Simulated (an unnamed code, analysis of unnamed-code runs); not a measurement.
# LiTaF6 (R-3): V_Ta, q = 0, part 2 of 2

One charge state (0) of a vacancy in LiTaF6 (R-3), run in a cell of 64 host atoms with 1 Ta taken out.

unnamed code; plane-wave PAW DFT, PBEsol; relaxation and single points of a defect supercell.

So far: Starting point; Geometry, PBEsol.

**2. Geometry, PBEsol (continued)**

Level of this step: plane-wave PAW DFT, PBEsol; relaxation of all atoms of a defect supercell (unnamed code).

Relaxation path (22 of 30):

| step | energy less that of the first step (eV) | largest force component (eV/Å) |
| --- | --- | --- |
| 1 | 0.0000 | 3.2283 |
| 2 | -1.2064 | 1.2957 |
| 4 | -2.4639 | 0.6443 |
| 5 | -2.7422 | 0.4325 |
| 7 | -3.1393 | 0.6950 |
| 8 | -3.4582 | 0.9022 |
| 9 | -3.8221 | 0.5586 |
| 11 | -4.2439 | 0.5408 |
| 12 | -4.3764 | 0.2261 |
| 13 | -4.4935 | 0.3651 |
| 15 | -4.6072 | 0.2357 |
| 16 | -4.6340 | 0.1142 |
| 18 | -4.6909 | 0.1329 |
| 19 | -4.7141 | 0.1210 |
| 20 | -4.7062 | 0.2015 |
| 22 | -4.7312 | 0.0498 |
| 23 | -4.7328 | 0.0307 |
| 24 | -4.7308 | 0.2149 |
| 26 | -4.7339 | 0.0180 |
| 27 | -4.7338 | 0.0291 |
| 29 | -4.7338 | 0.0291 |
| 30 | -4.7340 | 0.0100 |

Relaxation steps 20, 24, 27, 29 were tried and not accepted.

The atoms that moved most (Å, from the sites as typed, ahead of the random displacement, the mean shift of all atoms taken out):

| atom | dx | dy | dz | length |
| --- | --- | --- | --- | --- |
| F36 | -0.096 | -1.699 | 0.828 | 1.892 |
| F19 | 0.548 | 0.107 | 1.524 | 1.623 |
| F13 | -0.314 | -0.509 | 0.899 | 1.079 |
| F31 | -0.425 | -0.144 | -0.765 | 0.887 |
| F56 | 0.018 | 0.527 | -0.618 | 0.812 |
| F46 | 0.049 | 0.342 | 0.429 | 0.551 |
| F16 | -0.045 | 0.181 | -0.232 | 0.298 |
| Li25 | 0.157 | 0.012 | -0.250 | 0.296 |

The largest force component ends at 0.0100 eV/Å, within the tolerance of 0.01 eV/Å. The energy fell by 4.73 eV, counted from the randomly displaced start.

Neighbours of the ideal centre at the end:

| atom | distance (Å) |
| --- | --- |
| F19 | 1.259 |
| F36 | 1.544 |
| F31 | 2.029 |
| F13 | 2.094 |
| F46 | 2.123 |
| F56 | 2.139 |
| Li25 | 3.682 |
| Li41 | 3.834 |

Among the atoms that came to bonding distance: F56–F19 1.47 Å (from 2.70); F13–F36 1.92 Å (from 2.70); F46–F36 1.88 Å (from 2.70).

**3. Levels and charges at this geometry**

This run also reports how far each state near the gap is spread, and the spin density at the nuclei.

Input file q0_M3.point/input.yaml:

```yaml
crystal:
  checkpoint: "../q0_M3.relax_smeared.run"
  host: checkpoint
basis:
  ecutwfc: 420
  xc_grid: 2
hamiltonian:
  xc: pbesol
kpoints:
  mp_grid: { grid: [1, 1, 1] }
magnetization:
  spin_polarized: true
  initial_magnetization: 3
  spin_locking: { lock_magnetization: hard }
scf:
  occupations: { method: fermi_dirac, width: 0.01 }
  max_iter: 80
output:
  forces: true
  eigenvalues: true
  charged_corrections:
    epsilon: 2.05
    static_epsilon: 6.02
    defect_position: [0.5, 0.5, 0.5]
  eigenstates: { localisation: true }
  populations: true
  efg: {}
checkpoint:
  read: "../q0_M3.relax_smeared.run"
  write: "../q0_M3.point.run"
  compress: false
  write_wavefunctions: false
  write_every: 100000
```

Started as:

```bash
> dft run input.yaml --threads 4 --pin off --max-ram 7536MiB --backend cpu --events-out ev --progress --plain --runs-dir out
```

Numbers of over 12 decimals in the logs are rounded to 6 here.

The program printed:

```text
[...]
crystal.checkpoint: the structure is that of <dir>, a `relax` run, at its step 30: its result, under pbesol at a charge of 0 e; 63 atoms read, 0 with a starting moment; crystal.structure_sha256 for this input is
Ta: output.efg is read without spin–orbit coupling, which moves field gradients at and beside such atoms by some per cent and up to a factor of two; PAW files take it under magnetization.noncollinear and magnetization.spin_orbit
[...]
Crystal: 63 atoms, lattice volume = 974.976 Å³
Basis set: ecut = 420 eV, 19063 PW (Γ), exchange–correlation on 150×150×150 points (8 copies of the dense FFT grid, shifted against one another)
Bands: 290, of which v1, the nominal top of the filled ones, is band 226 counted from 1 (225 counted from 0)
Symmetry: 1 space group operations
[...]
k-points: 1
[...]
Stability of the state it starts from, as read at its close in the collinear treatment: not read negative (Ritz values of 1 − χ₀K, real part plus size of imaginary part, from 0.95 to 0.99, by its mixing steps under no symmetry); [...]
Starting moments: Σ|m| = 3 μB on 63 of 63 sites; this step starts from the density that it was given
[...]
SCF iter   1: F=—  HF=-108742.203992 eV  |F-HF|=—  |Δ(HF+E_count)|=         —  Δρ=5.50e-7 (↑4.08e-7 ↓5.50e-7)  dr2=9.03e-9  dr2_m=2.31e-10  M=3.000 μB ∫|m|=3.166 μB  β_m=0.30  ethr=6.33e-12  ⟨swp⟩=3.0  Hψ=1446  notcnv=0
[...]
SCF iter   2: F=-108742.203992 eV  HF=-108742.203992 eV  |F-HF|=2.43e-9  |Δ(HF+E_count)|=  8.44e-10  Δρ=3.16e-7 (↑2.28e-7 ↓3.16e-7)  dr2=3.99e-9  dr2_m=1.62e-10  M=3.000 μB ∫|m|=3.166 μB  ethr=2.00e-12  ⟨swp⟩=2.0  Hψ=967  notcnv=0
SCF 1 converged in 2 iterations: F = -108742.203992 eV  dr2 = 3.99e-9
[...]
SCF converged after 2 iterations
[...]
Magnetization: 3.0000 μB (227.0000 up, 224.0000 down)
Absolute magnetization: 3.1679 μB (∫|ρ↑−ρ↓|, with the PAW one-centre terms)
[...]
Per-site moments (μB) at R_I (Å): [(-1.2930193065526078e-7, 0.834023), (-9.973908191548067e-7, 0.780616), (5.209967525112415e-7, 0.785807), [... 60 left out ...]
Free energy (F): -108742.203992 eV
[...]
Internal energy: -108742.203992 eV  (E = F + TS)
E sigma→0 (E₀):  -108742.203992 eV
Fermi energy:    0.410102 (↑ 1.238143, ↓ 0.410098) eV
[...]
--- Forces (eV/Å), atoms counted from 1 ---
  atom   1  Li    -0.00004056     0.00003348    -0.00012679
  atom   2  Ta     0.00193528     0.00561881    -0.00110805
  [... 6 atoms left out ...]
  atom   9  Li     0.00022205     0.00068676     0.00065433
  [... 3 atoms left out ...]
  atom  13  F     -0.00079514    -0.00120928     0.00031301
  [... 5 atoms left out ...]
  atom  19  F     -0.00324007    -0.00995440    -0.00016007
  [... 5 atoms left out ...]
  atom  25  Li     0.00010083    -0.00029235     0.00023998
  [... 5 atoms left out ...]
  atom  31  F      0.00168203     0.00465144    -0.00051875
  [... 4 atoms left out ...]
  atom  36  F      0.00065305     0.00196923     0.00293901
  [... 4 atoms left out ...]
  atom  41  Li     0.00127951    -0.00140416     0.00034452
  [... 4 atoms left out ...]
  atom  46  F     -0.00246496     0.00064090    -0.00387835
  [... 2 atoms left out ...]
  atom  49  Li    -0.00002728     0.00004937    -0.00003772
  [... 6 atoms left out ...]
  atom  56  F      0.00278532     0.00497247     0.00012730
  [... 7 atoms left out ...]
  max |Σ_I F_I| component: 4.45e-5 eV/Å
--- PAW observables at the nuclei: V_zz in 10²¹ V/m², potentials from the cell's mean, atoms counted from 1 ---
  [... 16 lines on atoms farther from the defect left out ...]
  atom   9  Li V_zz =    +0.064277   η = 0.7363   by run symmetry: allowed
            electrostatic potential = -164.801001 V   contact ρ = 92.811511 e/Å³   contact ρ_s (e/Å³): all electrons -0.000657, valence -0.000662
  [... 6 lines on atoms farther from the defect left out ...]
  atom  13  F  V_zz =   -21.959872   η = 0.1610   by run symmetry: allowed
[...]
atom  19  F  V_zz =   +60.798589   η = 0.0120   by run symmetry: allowed
[...]
atom  25  Li V_zz =    -0.065170   η = 0.4895   by run symmetry: allowed
[...]
atom  31  F  V_zz =   +23.793223   η = 0.4293   by run symmetry: allowed
[...]
atom  36  F  V_zz =   -23.764682   η = 0.3386   by run symmetry: allowed
[...]
atom  41  Li V_zz =    -0.122928   η = 0.1997   by run symmetry: allowed
[...]
atom  46  F  V_zz =   +27.996038   η = 0.0726   by run symmetry: allowed
[...]
atom  49  Li V_zz =    -0.038772   η = 0.8884   by run symmetry: allowed
[...]
atom  56  F  V_zz =   +50.918040   η = 0.0543   by run symmetry: allowed
[...]
--- Band table (eV) ---
[...]
--- Löwdin populations: 63 sites ---
  site symbol       q [e]    m [muB]
     0     Li      2.2404    -0.0000
     1     Ta     10.9162    -0.0001
  [... 6 atoms left out ...]
     8     Li      2.2310    -0.0007
  [... 3 atoms left out ...]
    12      F      7.1025     0.8566
  [... 5 atoms left out ...]
    18      F      6.9956     0.0043
  [... 5 atoms left out ...]
    24     Li      2.2336    -0.0009
  [... 5 atoms left out ...]
    30      F      7.2472     0.5739
  [... 4 atoms left out ...]
    35      F      7.0592     0.9192
  [... 4 atoms left out ...]
    40     Li      2.2404    -0.0013
  [... 4 atoms left out ...]
    45      F      7.2945     0.6401
  [... 2 atoms left out ...]
    48     Li      2.2341    -0.0001
  [... 6 atoms left out ...]
    55      F      7.0803    -0.0121
  [... 7 atoms left out ...]
  spilling = 0.003562 (of n_electrons = 451.000000)
```

The job ended after 15 s (4 threads of Arm Neoverse V2, shared host; peak memory 1.8 GiB).

States next to the filling edge at the first k-point, on the run's own zero (eigenstates.tsv). The participation number counts the atoms that a state is spread over, of 63; bands count from 0.

| spin | band | energy (eV) | occupation | participation | largest share on | share |
| --- | --- | --- | --- | --- | --- | --- |
| down | 218 | -0.848 | 1.00 | 4.7 | F31 | 0.27 |
| down | 219 | -0.829 | 1.00 | 4.0 | F31 | 0.40 |
| down | 220 | -0.634 | 1.00 | 3.4 | F19 | 0.41 |
| down | 221 | -0.460 | 1.00 | 4.0 | F31 | 0.41 |
| down | 222 | -0.200 | 1.00 | 2.0 | F46 | 0.70 |
| down | 223 | -0.185 | 1.00 | 2.7 | F46 | 0.52 |
| down | 224 | 1.004 | 0.00 | 3.4 | F13 | 0.39 |
| down | 225 | 1.404 | 0.00 | 3.9 | F13 | 0.35 |
| down | 226 | 1.932 | 0.00 | 2.7 | F46 | 0.45 |
| down | 227 | 2.772 | 0.00 | 2.6 | F19 | 0.46 |
| down | 228 | 4.823 | 0.00 | 5.3 | Ta2 | 0.39 |
| up | 221 | -0.923 | 1.00 | 2.7 | F46 | 0.58 |
| up | 222 | -0.850 | 1.00 | 5.8 | F46 | 0.28 |
| up | 223 | -0.703 | 1.00 | 4.3 | F46 | 0.41 |
| up | 224 | -0.609 | 1.00 | 4.7 | F19 | 0.33 |
| up | 225 | -0.512 | 1.00 | 5.1 | F19 | 0.30 |
| up | 226 | -0.257 | 1.00 | 3.0 | F46 | 0.43 |
| up | 227 | 2.733 | 0.00 | 2.4 | F19 | 0.47 |
| up | 228 | 4.823 | 0.00 | 5.3 | Ta2 | 0.39 |
| up | 229 | 4.835 | 0.00 | 5.5 | Ta2 | 0.40 |
| up | 230 | 4.842 | 0.00 | 5.1 | Ta2 | 0.42 |
| up | 231 | 4.862 | 0.00 | 11.8 | Ta42 | 0.22 |

Under PBEsol at the zone centre alone, the highest filled state is spin down, spread over 3 of 63 atoms, and the lowest empty one, 1.19 eV above it, is spin down, spread over 3 of 63 atoms.

Valence electrons by atom (Löwdin), nearest atoms first, with the excess over far atoms of the same element, which can also hold differences between inequivalent host sites (the log counts sites from 0):

| atom | distance from the centre (Å) | electrons | excess |
| --- | --- | --- | --- |
| F19 | 1.26 | 6.996 | -0.438 |
| F36 | 1.54 | 7.059 | -0.375 |
| F31 | 2.03 | 7.247 | -0.187 |
| F13 | 2.09 | 7.102 | -0.331 |
| F46 | 2.12 | 7.294 | -0.139 |
| F56 | 2.14 | 7.080 | -0.354 |
| Li25 | 3.68 | 2.234 | -0.007 |
| Li41 | 3.83 | 2.240 | 0.000 |

The largest moments in the atoms' spheres: F36 0.86, F13 0.81, F46 0.58, F31 0.53, F56 -0.01, F30 0.01 μB.

Isotropic hyperfine couplings from the contact spin densities (Fermi contact term with core polarisation, no dipolar part), the largest:

| atom | isotope | distance from the centre (Å) | contact spin density (e/Å³) | A (MHz) |
| --- | --- | --- | --- | --- |
| F36 | 19F | 1.54 | 1.25 | 260.0 |
| F13 | 19F | 2.09 | 1.15 | 239.3 |
| F46 | 19F | 2.12 | 0.689 | 143.2 |
| F31 | 19F | 2.03 | 0.635 | 132.0 |
| F19 | 19F | 1.26 | -0.144 | -30.0 |
| F30 | 19F | 4.45 | 0.0498 | 10.3 |
| F56 | 19F | 2.14 | -0.0466 | -9.7 |
| F45 | 19F | 4.71 | 0.0424 | 8.8 |
| F12 | 19F | 4.64 | 0.0230 | 4.8 |
| F11 | 19F | 4.53 | 0.0142 | 2.9 |

**4. Summary of results**

```
charge                                                                 : 0
total moment                                                           : 3.00 μB, locked in the input
energy over the lowest state of this charge, uncorrected               : 0.67 eV
energy gained in the first finished relaxation of this state as set up : 4.73 eV, from the randomly displaced start
largest displacement from the ideal sites                              : 1.89 Å
atoms nearest to the centre                                            : F 1.26, F 1.54, F 2.03, F 2.09, F 2.12, F 2.14 Å
highest filled state at the first k-point                              : spin down, spread over 3 of 63 atoms
lowest empty state at the first k-point                                : 1.19 eV above it, spin down, spread over 3 of 63 atoms
largest moment in an atom's sphere                                     : 0.86 μB on F36; 1 other comes within a tenth of that
largest contact hyperfine coupling                                     : 260 MHz (19F, F36)
```

What this shows: At charge 0 the cell relaxes by 4.73 eV from its start (a figure that depends in part on that start) in its first finished relaxation; after the last one (PBEsol) atoms stand up to 1.89 Å from the ideal sites; at the first k-point the highest filled state is spread over 3 of 63 atoms and the lowest empty one lies 1.19 eV above it. Another run of this charge, with another spin or start, lies 0.67 eV lower under PBEsol at the zone centre alone, so this is not the ground state. The energy fell by 4.734 eV from the randomly displaced start; against the sites as typed, F36 ends farthest off, by 1.89 Å, once the mean shift is taken out. Limits: sampling at the zone centre alone can move energies of charged and open-shell states by tenths of an eV or more in cells of this size; PBEsol makes the gap too small and tends to spread out bound carriers; spin–orbit coupling, which can matter with heavy atoms, is left out.

[Logs are printed without paths, hosts, clocks, repeated set-up lines and the standing remarks that a program may print on its own settings, such as how far it seeks lower states.]

[Hosts, paths, dates, database ids (printed as entryN), source tags and the programs' standing remarks are cut or masked in the printed files.]

[A defect's name tells the site on which it was built; relaxed atoms can leave that site.]

[For some hosts the program warned that the k-mesh of the response run may be too coarse for force constants and the static dielectric constant; such warnings are not shown here.]
